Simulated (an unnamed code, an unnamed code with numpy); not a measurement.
# Calculated records

```cif
data_tio2
_symmetry_space_group_name_H-M 'Pnma'
_symmetry_Int_Tables_number 62
_cell_length_a 9.3887
_cell_length_b 2.9455
_cell_length_c 4.8992
_cell_angle_alpha 90.000
_cell_angle_beta 90.000
_cell_angle_gamma 90.000
_cell_volume 135.48
loop_
_atom_site_label
_atom_site_type_symbol
_atom_site_symmetry_multiplicity
_atom_site_Wyckoff_symbol
_atom_site_fract_x
_atom_site_fract_y
_atom_site_fract_z
_atom_site_occupancy
Ti1 Ti 4 c 0.13684 0.25000 0.92287 1
O1 O 4 c 0.26620 0.25000 0.63103 1
O2 O 4 c 0.97209 0.25000 0.20549 1
_calc_subject 'TiO2: band edges, effective masses and transport'
_calc_method 'DFT PBEsol, scalar-relativistic, plane waves, PAW; PAW set soft_1'
_calc_program 'unnamed code and the unnamed code with numpy post-processing'
_calc_settings_of_one_run 'cutoff 600 eV, 4×8×6 k-mesh, fixed occupations, PAW set soft 1'
_calc_cost '7 runs, 6.5 min in all on 4 threads of Arm Neoverse V2, shared host (the runs of this entry)'
_calc_notes 'Semilocal functionals usually give gaps that are too small, and light masses that are too light along with them.'
_calc_gap '2.567 eV, indirect'
_calc_valence_band_maximum 'Γ–Y at 0.18'
_calc_conduction_band_minimum 'Γ–Y at 0.52'
_calc_electron_masses_m '1.4, 2.5, 7.58'
_calc_electron_valleys '2'
_calc_hole_masses_m '1.16, 1.44, 8.29'
_calc_hole_valleys '2'
_calc_seebeck_coefficient_at_300_k_n_type_1e19_cm_minus3_x_y_z '-491, -456, -493 µV/K'
_calc_seebeck_coefficient_at_300_k_p_type_1e19_cm_minus3_x_y_z '449, 476, 440 µV/K'
```

[Launcher and loader lines and one remark on files are left out of these logs.]

[Logs are printed without paths, hosts, clocks, repeated set-up lines and the standing remarks that a program may print on its own settings, such as how far it seeks lower states.]

[Hosts, paths, dates, database ids (printed as entryN), source tags and the programs' standing remarks are cut or masked in the printed files.]
